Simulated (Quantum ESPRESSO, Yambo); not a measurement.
# Excitons of InS (Pnnm) on ever denser meshes, part 2 of 4

Aim: the absorption spectrum of InS (Pnnm) with electron-hole interaction, and what each part of the kernel does.

Quantum ESPRESSO 7.5 and Yambo 5.3.0; LDA and many-body steps on it, plane waves. Known limits of the many-body steps: not at the basis limit; no spin-orbit coupling; coarse k mesh; bindings not settled in the k mesh.

So far. Step 4 (Screening and self-energy, 4×1×4 mesh, 250 bands …): The gap on the mesh goes from 1.44 eV to 2.23 eV, a correction of +0.79 eV. Step 5 (Excitons): The lowest state lies at 2.519 eV, 0.294 eV under the direct gap.

The database entry behind the starting cell differs from later determinations by our own check (old, unrefined inner coordinates), so it need not match the best structure at ambient conditions.

**6. Levels from G0W0**

This step: Bethe-Salpeter equation on LDA with G0W0 levels, plane waves, norm-conserving pseudopotentials.

bse4.in reads:

```
optics
bss
bse
em1s
dipoles
rim_cut
RandQpts= 1000000
RandGvec= 1 RL
Chimod= "HARTREE"
BSKmod= "SEX"
BSEmod= "resonant"
BSSmod= "d"
BSENGexx= 30 Ry
BSENGBlk= 6 Ry
% BSEQptR
 1 | 1 |
%
% BSEBands
 45 | 60 |
%
% BEnRange
 0 | 6 | eV
%
% BDmRange
 0.1 | 0.1 | eV
%
BEnSteps= 121
% BLongDir
 1 | 0 | 0 |
%
% BndsRnXs
 1 | 145 |
%
NGsBlkXs= 6 Ry
% LongDrXs
 1 | 1 | 1 |
%
KfnQPdb= "E < ./gw1/ndb.QP"
WRbsWF
```

Command:

```
OMP_NUM_THREADS=1 mpirun -n 4 yambo -F bse4.in -J bse4,bse3_W -C bse4 > bse4.log
```

The program printed:

```text
 Yambo, version 5.3.0

 [02] CORE Variables Setup
 =========================

  [... cell, symmetries and grids as in the set-up ...]

  [02.05] Energies & Occupations
  ==============================

  [X] === General ===
  [X] Electronic Temperature                        :  0.000000  0.000000 [eV K]
  [X] Bosonic    Temperature                        :  0.000000  0.000000 [eV K]
  [X] Finite Temperature mode                       : no
  [X] El. density                                   :  0.57973E+24 [cm-3]
  [X] Fermi Level                                   :  8.619364 [eV]

  [X] === Gaps and Widths ===
  [X] Conduction Band Min                           :  1.440231 [eV]
  [X] Valence Band Max                              :  0.000000 [eV]
  [X] Filled Bands                                  :   54
  [X] Empty Bands                                   :   55  250
  [X] Direct Gap                                    :  2.051053 [eV]
  [X] Direct Gap localized at k                     :   7
  [X] Indirect Gap                                  :  1.440231 [eV]
  [X] Indirect Gap between kpts                     :   7   1
  [X] Last valence band width                       :  1.701791 [eV]
  [X] 1st conduction band width                     :  1.155914 [eV]

 [03] Transferred momenta grid and indexing
 ==========================================

 IBZ Q-points                                      :   9
 BZ  Q-points                                      :  16

 K/Q-points units:
 rlu = crystal or reduced units; cc = cartesian coordinates; iku = interal k-units

 Q [1]          [rlu]:  0.000000  0.000000  0.000000
 Q [2]          [rlu]:  0.000000  0.000000  0.250000
 Q [3]          [rlu]:  0.000000  0.000000 -0.500000
[...]
[K+QP] === Gaps and Widths ===
  [K+QP] Conduction Band Min                        :  2.228927 [eV]
  [K+QP] Valence Band Max                           : -0.790092E-4 [eV]
  [K+QP] Filled Bands                               :   54
  [K+QP] Empty Bands                                :   55  250
  [K+QP] Direct Gap                                 :  2.812738 [eV]
  [K+QP] Direct Gap localized at k                  :   7
  [K+QP] Indirect Gap                               :  2.229006 [eV]
  [K+QP] Indirect Gap between kpts                  :   7   1
  [K+QP] Last valence band width                    :  1.924261 [eV]
  [K+QP] 1st conduction band width                  :  1.255532 [eV]

  [coarse-grid] Minimum Bare Gap        [ev]:  1.440231
  [coarse-grid] Minimum Gap Correction  [ev]:  0.788775

  Eqp @ K [1]
  -114.7017 -114.7017 -114.7003 -114.7002  -73.3106  -73.3105  -73.3095  -73.3094
  -73.30327 -73.30321 -73.30156 -73.30149 -73.26563 -73.26549 -73.24368 -73.24355
  -14.56936 -14.49282 -14.33990 -14.17432 -14.15142 -14.14336 -14.12683 -14.09500
[...]
Eqp @ K [2]
[...]
Eqp @ K [3]
[...]
Eqp @ K [4]
[...]
Eqp @ K [5]
[...]
[... 3 further k-points ...]
  Eqp @ K [9]
[...]
18.26338  18.26338  19.02276  19.02276  19.41055  19.41055  19.70208  19.70208
   20.32075  20.32075  20.90503  20.90503  21.37592  21.37592  22.09362  22.09362

 [06] Dipoles
 ============

  [06.01] Setup: observables and procedures
  =========================================

  [WARNING] [r,Vnl^pseudo] included in position and velocity dipoles.

  [WARNING] In case H contains other non local terms, these are neglected

 [07] Static Dielectric Matrix
 =============================

    [08.01.05.02] Main kernel loop
    ==============================

    [08.01.05.03] Wave-Function Phases
    ==================================

    [BSE] WF phases found       :  69.44444 [o/o]

   [08.01.06] BSE solver(s) @q1
   ============================

   [08.01.07] Diago Solver @q1
   ===========================

 [11] Game Over & Game summary
```

Numbers from this step:

```yaml
transitions_in_the_window: 960
direct_gap_of_the_transition_levels: 2.813 eV
lowest_state: 2.521 eV
first_strong_exciton_over_a_fiftieth_of_the_strongest_listed: 2.548 eV
binding_of_the_lowest_state_below_the_direct_gap: 0.2913 eV
coulomb_term_of_one_mesh_cell: 0.3602 eV
```

The binding is 0.81 times the screened Coulomb term of one mesh cell (0.36 eV), so it is not shown settled.

The lowest state lies at 2.521 eV, 0.291 eV under the direct gap.

The ε₂ has structure finer than the step of the table below, so its rows give means over 0.2 eV, whole bins alone (the curve runs from 0 to 6 eV). Peaks (eV: height): BSE 2.55: 4.39, 3.25: 5.54, 4.25: 16.6, 4.80: 15.7, 5.45: 10.4; no electron-hole interaction 2.80: 4.80, 3.50: 5.87, 4.65: 18.3, 5.10: 15.7, 5.80: 12.3.

Field along x; broadening 0.1 eV; transition window only. Limits: finite bands, cutoff and mesh; no spin-orbit coupling; coarse k mesh; exciton not shown settled in the k mesh. Table of ε₂ by photon energy; means over each step:

| photon energy (eV) | BSE | no electron-hole interaction |
| --- | --- | --- |
| 0.2 | 0.0649 | 0.0585 |
| 0.4 | 0.0724 | 0.0647 |
| 0.6 | 0.0814 | 0.0720 |
| 0.8 | 0.0925 | 0.0808 |
| 1.0 | 0.106 | 0.0915 |
| 1.2 | 0.124 | 0.105 |
| 1.4 | 0.148 | 0.122 |
| 1.6 | 0.183 | 0.145 |
| 1.8 | 0.237 | 0.177 |
| 2.0 | 0.335 | 0.227 |
| 2.2 | 0.585 | 0.312 |
| 2.4 | 1.82 | 0.506 |
| 2.6 | 3.33 | 1.26 |
| 2.8 | 1.85 | 3.88 |
| 3.0 | 3.58 | 2.22 |
| 3.2 | 4.83 | 3.73 |
| 3.4 | 3.10 | 4.35 |
| 3.6 | 4.05 | 4.00 |
| 3.8 | 8.92 | 2.75 |
| 4.0 | 13.8 | 6.38 |
| 4.2 | 15.6 | 9.36 |
| 4.4 | 13.8 | 13.8 |
| 4.6 | 13.7 | 16.5 |
| 4.8 | 14.5 | 14.1 |
| 5.0 | 7.60 | 13.4 |
| 5.2 | 8.62 | 11.9 |
| 5.4 | 10.0 | 7.95 |
| 5.6 | 6.50 | 10.5 |
| 5.8 | 4.77 | 10.9 |

**7. Triplet (no exchange term)**

This step: Bethe-Salpeter equation on LDA with a scissors shift, plane waves, norm-conserving pseudopotentials.

bse5.in, as its differences from bse4.in of step 6:

```diff
@@ -12,3 +12,3 @@
 BSSmod= "d"
-BSENGexx= 30 Ry
+BSENGexx= 1 RL
 BSENGBlk= 6 Ry
@@ -37,3 +37,5 @@
 %
-KfnQPdb= "E < ./gw1/ndb.QP"
+% KfnQP_E
+ 0.762 | 1.0 | 1.0 |
+%
 WRbsWF
```

Command:

```
OMP_NUM_THREADS=1 mpirun -n 4 yambo -F bse5.in -J bse5,bse3_W -C bse5 > bse5.log
```

The program printed:

```text
 Yambo, version 5.3.0

 [02] CORE Variables Setup
 =========================

  [... cell, symmetries and grids as in the set-up ...]

  [02.05] Energies & Occupations
  ==============================

  [X] === General ===
  [X] Electronic Temperature                        :  0.000000  0.000000 [eV K]
  [X] Bosonic    Temperature                        :  0.000000  0.000000 [eV K]
  [X] Finite Temperature mode                       : no
  [X] El. density                                   :  0.57973E+24 [cm-3]
  [X] Fermi Level                                   :  8.619364 [eV]

  [X] === Gaps and Widths ===
  [X] Conduction Band Min                           :  1.440231 [eV]
  [X] Valence Band Max                              :  0.000000 [eV]
  [X] Filled Bands                                  :   54
  [X] Empty Bands                                   :   55  250
  [X] Direct Gap                                    :  2.051053 [eV]
  [X] Direct Gap localized at k                     :   7
  [X] Indirect Gap                                  :  1.440231 [eV]
  [X] Indirect Gap between kpts                     :   7   1
  [X] Last valence band width                       :  1.701791 [eV]
  [X] 1st conduction band width                     :  1.155914 [eV]

 [03] Transferred momenta grid and indexing
 ==========================================

 IBZ Q-points                                      :   9
 BZ  Q-points                                      :  16

 K/Q-points units:
 rlu = crystal or reduced units; cc = cartesian coordinates; iku = interal k-units

 Q [1]          [rlu]:  0.000000  0.000000  0.000000
 Q [2]          [rlu]:  0.000000  0.000000  0.250000
 Q [3]          [rlu]:  0.000000  0.000000 -0.500000
[...]
[K+QP] === Gaps and Widths ===
  [K+QP] Conduction Band Min                        :  2.202231 [eV]
  [K+QP] Valence Band Max                           :  0.000000 [eV]
  [K+QP] Filled Bands                               :   54
  [K+QP] Empty Bands                                :   55  250
  [K+QP] Direct Gap                                 :  2.813053 [eV]
  [K+QP] Direct Gap localized at k                  :   7
  [K+QP] Indirect Gap                               :  2.202231 [eV]
  [K+QP] Indirect Gap between kpts                  :   7   1
  [K+QP] Last valence band width                    :  1.701791 [eV]
  [K+QP] 1st conduction band width                  :  1.155914 [eV]

  [coarse-grid] Minimum Bare Gap        [ev]:  1.440231
  [coarse-grid] Minimum Gap Correction  [ev]:  0.762000

  Eqp @ K [1]
  -114.3981 -114.3980 -114.3966 -114.3966  -73.0069  -73.0068  -73.0058  -73.0057
  -72.99960 -72.99954 -72.99789 -72.99782 -72.96196 -72.96182 -72.94001 -72.93988
  -14.26568 -14.18915 -14.03623 -13.87065 -13.84774 -13.83969 -13.82316 -13.79133
[...]
Eqp @ K [2]
[...]
Eqp @ K [3]
[...]
Eqp @ K [4]
[...]
Eqp @ K [5]
[...]
[... 3 further k-points ...]
  Eqp @ K [9]
[...]
18.39504  18.39504  19.15442  19.15443  19.54221  19.54222  19.83374  19.83374
   20.45241  20.45241  21.03669  21.03669  21.50758  21.50758  22.22528  22.22529

 [06] Dipoles
 ============

  [06.01] Setup: observables and procedures
  =========================================

  [WARNING] [r,Vnl^pseudo] included in position and velocity dipoles.

  [WARNING] In case H contains other non local terms, these are neglected

 [07] Static Dielectric Matrix
 =============================

    [08.01.05.02] Main kernel loop
    ==============================

    [08.01.05.03] Wave-Function Phases
    ==================================

    [BSE] WF phases found       :  69.44444 [o/o]

   [08.01.06] BSE solver(s) @q1
   ============================

   [08.01.07] Diago Solver @q1
   ===========================

 [11] Game Over & Game summary
```

The lowest triplet lies at 2.467 eV; without spin-orbit coupling triplets are dark, so no spectrum is read.

**8. Field along z**

bse6.in reads:

```
optics
bss
bse
em1s
dipoles
rim_cut
RandQpts= 1000000
RandGvec= 1 RL
Chimod= "HARTREE"
BSKmod= "SEX"
BSEmod= "resonant"
BSSmod= "h"
BSENGexx= 30 Ry
BSENGBlk= 6 Ry
% BSEQptR
 1 | 1 |
%
% BSEBands
 43 | 66 |
%
% BEnRange
 0 | 8 | eV
%
% BDmRange
 0.1 | 0.1 | eV
%
BEnSteps= 161
% BLongDir
 0 | 0 | 1 |
%
% BndsRnXs
 1 | 145 |
%
NGsBlkXs= 6 Ry
% LongDrXs
 1 | 1 | 1 |
%
% KfnQP_E
 0.762 | 1.0 | 1.0 |
%
BSHayTrs= -0.02
```

Command:

```
OMP_NUM_THREADS=1 mpirun -n 4 yambo -F bse6.in -J bse6,bse3_W -C bse6 > bse6.log
```

The program printed:

```text
 Yambo, version 5.3.0

 [02] CORE Variables Setup
 =========================

  [... cell, symmetries and grids as in the set-up ...]

  [02.05] Energies & Occupations
  ==============================

  [X] === General ===
  [X] Electronic Temperature                        :  0.000000  0.000000 [eV K]
  [X] Bosonic    Temperature                        :  0.000000  0.000000 [eV K]
  [X] Finite Temperature mode                       : no
  [X] El. density                                   :  0.57973E+24 [cm-3]
[...]
============================

   [08.01.07] Haydock Solver in the optics basis @q1 using the hermitian scheme
   ============================================================================

   Accuracy (requested)      : -0.020000 [o/o]

   [WARNING] [EPS_extend] Possible inaccuracy in the EPS prolungation

   [WARNING] [EPS_extend] Possible inaccuracy in the EPS prolungation

   [WARNING] [EPS_extend] Possible inaccuracy in the EPS prolungation

[...]
[WARNING] [EPS_extend] Possible inaccuracy in the EPS prolungation

   [WARNING] [EPS_extend] Possible inaccuracy in the EPS prolungation
   Iterations                :  105

 [11] Game Over & Game summary
```

Numbers from this step:

```yaml
transitions_in_the_window: 2304
direct_gap_of_the_transition_levels: 2.813 eV
```

**9. Beyond Tamm-Dancoff**

bse7.in reads:

```
optics
bss
bse
em1s
dipoles
rim_cut
RandQpts= 1000000
RandGvec= 1 RL
Chimod= "HARTREE"
BSKmod= "SEX"
BSEmod= "coupling"
BSSmod= "d"
BSENGexx= 30 Ry
BSENGBlk= 6 Ry
% BSEQptR
 1 | 1 |
%
% BSEBands
 45 | 60 |
%
% BEnRange
 0 | 6 | eV
%
% BDmRange
 0.1 | 0.1 | eV
%
BEnSteps= 121
% BLongDir
 1 | 0 | 0 |
%
% BndsRnXs
 1 | 145 |
%
NGsBlkXs= 6 Ry
% LongDrXs
 1 | 1 | 1 |
%
% KfnQP_E
 0.762 | 1.0 | 1.0 |
%
WRbsWF
```

Command:

```
OMP_NUM_THREADS=1 mpirun -n 4 yambo -F bse7.in -J bse7,bse3_W -C bse7 > bse7.log
```

The program printed:

```text
 Yambo, version 5.3.0

 [02] CORE Variables Setup
 =========================

  [... cell, symmetries and grids as in the set-up ...]

  [02.05] Energies & Occupations
  ==============================

  [X] === General ===
  [X] Electronic Temperature                        :  0.000000  0.000000 [eV K]
  [X] Bosonic    Temperature                        :  0.000000  0.000000 [eV K]
  [X] Finite Temperature mode                       : no
  [X] El. density                                   :  0.57973E+24 [cm-3]
[...]
=========================================

  [WARNING] [r,Vnl^pseudo] included in position and velocity dipoles.

  [WARNING] In case H contains other non local terms, these are neglected

 [07] Static Dielectric Matrix
 =============================

    [08.01.05.02] Main kernel loop
    ==============================

    [08.01.05.03] Wave-Function Phases
    ==================================

    [BSE] WF phases found       :  69.44444 [o/o]

   [08.01.06] BSE solver(s) @q1
   ============================

   [08.01.07] Diago Solver @q1
   ===========================

   [WARNING] Parallel non-herm diag not yet implemented. Switching to LK

 [11] Game Over & Game summary
```

This step gave:

```yaml
transitions_in_the_window: 960
direct_gap_of_the_transition_levels: 2.813 eV
lowest_state: 2.519 eV
first_strong_exciton_over_a_fiftieth_of_the_strongest_listed: 2.533 eV
binding_of_the_lowest_state_below_the_direct_gap: 0.2940 eV
coulomb_term_of_one_mesh_cell: 0.3602 eV
```

The binding is 0.82 times the screened Coulomb term of one mesh cell (0.36 eV), so it is not shown settled.

The lowest state lies at 2.519 eV, 0.294 eV under the direct gap.

Field along x; broadening 0.1 eV; transition window only. Limits: finite bands, cutoff and mesh; no spin-orbit coupling; coarse k mesh; exciton not shown settled in the k mesh. ε₂ against photon energy; read off at these points:

| photon energy (eV) | BSE | no electron-hole interaction |
| --- | --- | --- |
| 0.00 | 0 | 0 |
| 0.15 | 0.00970 | 0.00842 |
| 0.30 | 0.0196 | 0.0170 |
| 0.50 | 0.0336 | 0.0290 |
| 0.65 | 0.0450 | 0.0386 |
| 0.80 | 0.0575 | 0.0491 |
| 0.95 | 0.0717 | 0.0606 |
| 1.15 | 0.0942 | 0.0784 |
| 1.30 | 0.115 | 0.0943 |
| 1.45 | 0.141 | 0.113 |
| 1.60 | 0.175 | 0.136 |
| 1.80 | 0.241 | 0.178 |
| 1.95 | 0.321 | 0.221 |
| 2.10 | 0.461 | 0.284 |
| 2.25 | 0.770 | 0.383 |
| 2.45 | 2.71 | 0.665 |
| 2.60 | 4.08 | 1.29 |
| 2.75 | 4.29 | 3.96 |
| 2.90 | 5.16 | 4.36 |
| 3.10 | 2.70 | 5.34 |
| 3.25 | 2.23 | 5.63 |
| 3.40 | 4.17 | 2.71 |
| 3.55 | 7.60 | 2.40 |
| 3.75 | 13.7 | 6.66 |
| 3.80 | 15.5 | 7.86 |
| 3.90 | 12.8 | 9.11 |
| 4.05 | 19.2 | 12.1 |
| 4.10 | 20.2 | 13.7 |
| 4.20 | 12.7 | 11.2 |
| 4.40 | 8.53 | 20.9 |
| 4.55 | 9.54 | 12.0 |
| 4.70 | 14.0 | 7.20 |
| 4.75 | 14.2 | 7.15 |
| 4.85 | 10.8 | 8.98 |
| 5.05 | 10.7 | 14.5 |
| 5.10 | 11.4 | 14.8 |
| 5.20 | 9.90 | 11.0 |
| 5.35 | 5.85 | 11.7 |
| 5.50 | 4.50 | 13.0 |
| 5.70 | 4.94 | 8.51 |
| 5.85 | 4.01 | 7.41 |
| 6.00 | 2.34 | 6.78 |

**10. Finite momentum (q 2)**

bse8.in, as its differences from bse7.in of step 9:

```diff
@@ -10,3 +10,3 @@
 BSKmod= "SEX"
-BSEmod= "coupling"
+BSEmod= "resonant"
 BSSmod= "d"
@@ -15,6 +15,6 @@
 % BSEQptR
- 1 | 1 |
+ 2 | 2 |
 %
 % BSEBands
- 45 | 60 |
+ 47 | 58 |
 %
```

Command:

```
OMP_NUM_THREADS=1 mpirun -n 4 yambo -F bse8.in -J bse8,bse3_W -C bse8 > bse8.log
```

The program printed:

```text
 Yambo, version 5.3.0

 [02] CORE Variables Setup
 =========================

  [... cell, symmetries and grids as in the set-up ...]

  [02.05] Energies & Occupations
  ==============================

  [X] === General ===
  [X] Electronic Temperature                        :  0.000000  0.000000 [eV K]
  [X] Bosonic    Temperature                        :  0.000000  0.000000 [eV K]
  [X] Finite Temperature mode                       : no
  [X] El. density                                   :  0.57973E+24 [cm-3]
[...]
[06] Dipoles
 ============

  [06.01] Setup: observables and procedures
  =========================================

  [WARNING] [r,Vnl^pseudo] included in position and velocity dipoles.

  [WARNING] In case H contains other non local terms, these are neglected

 [07] Static Dielectric Matrix
 =============================

    [08.01.05.02] Main kernel loop
    ==============================

    [08.01.05.03] Wave-Function Phases
    ==================================

    [BSE] WF phases found       :  69.44444 [o/o]

   [08.01.06] BSE solver(s) @q2
   ============================

   [08.01.07] Diago Solver @q2
   ===========================

 [11] Game Over & Game summary
```

Numbers from this step:

```
transitions in the window                                      : 512
lowest state                                                   : 2.616 eV
first strong exciton (over a fiftieth of the strongest listed) : 2.867 eV
```

The lowest state lies at 2.616 eV.

The ε₂ has structure finer than the step of the table below, so its rows give means over 0.2 eV, whole bins alone (the curve runs from 0 to 6 eV). Peaks (eV: height): BSE 3.35: 6.66, 4.15: 11.6, 4.75: 6.33; no electron-hole interaction 3.65: 6.40, 4.50: 12.2, 5.05: 6.07, 5.75: 5.04.

Longitudinal response along q; broadening 0.1 eV; transition window only; momentum transfer q number 2. Limits: finite bands, cutoff and mesh; no spin-orbit coupling; coarse k mesh; exciton not shown settled in the k mesh. ε₂ against photon energy; means over each step:

| photon energy (eV) | BSE | no electron-hole interaction |
| --- | --- | --- |
| 0.2 | 0.0387 | 0.0328 |
| 0.4 | 0.0432 | 0.0363 |
| 0.6 | 0.0485 | 0.0404 |
| 0.8 | 0.0550 | 0.0452 |
| 1.0 | 0.0629 | 0.0510 |
| 1.2 | 0.0728 | 0.0581 |
| 1.4 | 0.0854 | 0.0668 |
| 1.6 | 0.102 | 0.0779 |
| 1.8 | 0.125 | 0.0923 |
| 2.0 | 0.157 | 0.112 |
| 2.2 | 0.208 | 0.139 |
| 2.4 | 0.298 | 0.180 |
| 2.6 | 0.517 | 0.249 |
| 2.8 | 1.38 | 0.393 |
| 3.0 | 2.41 | 0.912 |
| 3.2 | 3.82 | 2.06 |
| 3.4 | 5.94 | 3.04 |
| 3.6 | 4.91 | 5.42 |
| 3.8 | 7.69 | 4.84 |
| 4.0 | 10.5 | 5.52 |
| 4.2 | 10.8 | 8.74 |
| 4.4 | 7.65 | 11.1 |
| 4.6 | 5.25 | 9.33 |
| 4.8 | 5.52 | 4.91 |
| 5.0 | 4.37 | 5.57 |
| 5.2 | 4.04 | 4.32 |
| 5.4 | 3.88 | 3.29 |
| 5.6 | 3.30 | 4.35 |
| 5.8 | 2.92 | 4.47 |

**11. Finite momentum (q 3)**

bse9.in, as its differences from bse8.in of step 10:

```diff
@@ -15,3 +15,3 @@
 % BSEQptR
- 2 | 2 |
+ 3 | 3 |
 %
```

Command:

```
OMP_NUM_THREADS=1 mpirun -n 4 yambo -F bse9.in -J bse9,bse3_W -C bse9 > bse9.log
```

The program printed:

```text
 Yambo, version 5.3.0

 [02] CORE Variables Setup
 =========================

  [... cell, symmetries and grids as in the set-up ...]

  [02.05] Energies & Occupations
  ==============================

  [X] === General ===
  [X] Electronic Temperature                        :  0.000000  0.000000 [eV K]
  [X] Bosonic    Temperature                        :  0.000000  0.000000 [eV K]
  [X] Finite Temperature mode                       : no
  [X] El. density                                   :  0.57973E+24 [cm-3]
[...]
[06] Dipoles
 ============

  [06.01] Setup: observables and procedures
  =========================================

  [WARNING] [r,Vnl^pseudo] included in position and velocity dipoles.

  [WARNING] In case H contains other non local terms, these are neglected

 [07] Static Dielectric Matrix
 =============================

    [08.01.05.02] Main kernel loop
    ==============================

    [08.01.05.03] Wave-Function Phases
    ==================================

    [BSE] WF phases found       :  69.44444 [o/o]

   [08.01.06] BSE solver(s) @q3
   ============================

   [08.01.07] Diago Solver @q3
   ===========================

 [11] Game Over & Game summary
```

Numbers from this step:

```yaml
transitions_in_the_window: 512
lowest_state: 2.532 eV
first_strong_exciton_over_a_fiftieth_of_the_strongest_listed: 2.746 eV
```

The lowest state lies at 2.532 eV.

[end of part 2 of 4]

[Paths, hosts, dates, memory and timing lines, banners, echoed tables and standing remarks are left out of the program output.]

[Logs are printed without paths, hosts, clocks, repeated set-up lines and the standing remarks that a program may print on its own settings, such as how far it seeks lower states.]

[Runs of the session that timed out or met a known fault of the program may be left out.]

[Hosts, paths, dates, database ids (printed as entryN), source tags and the programs' standing remarks are cut or masked in the printed files.]
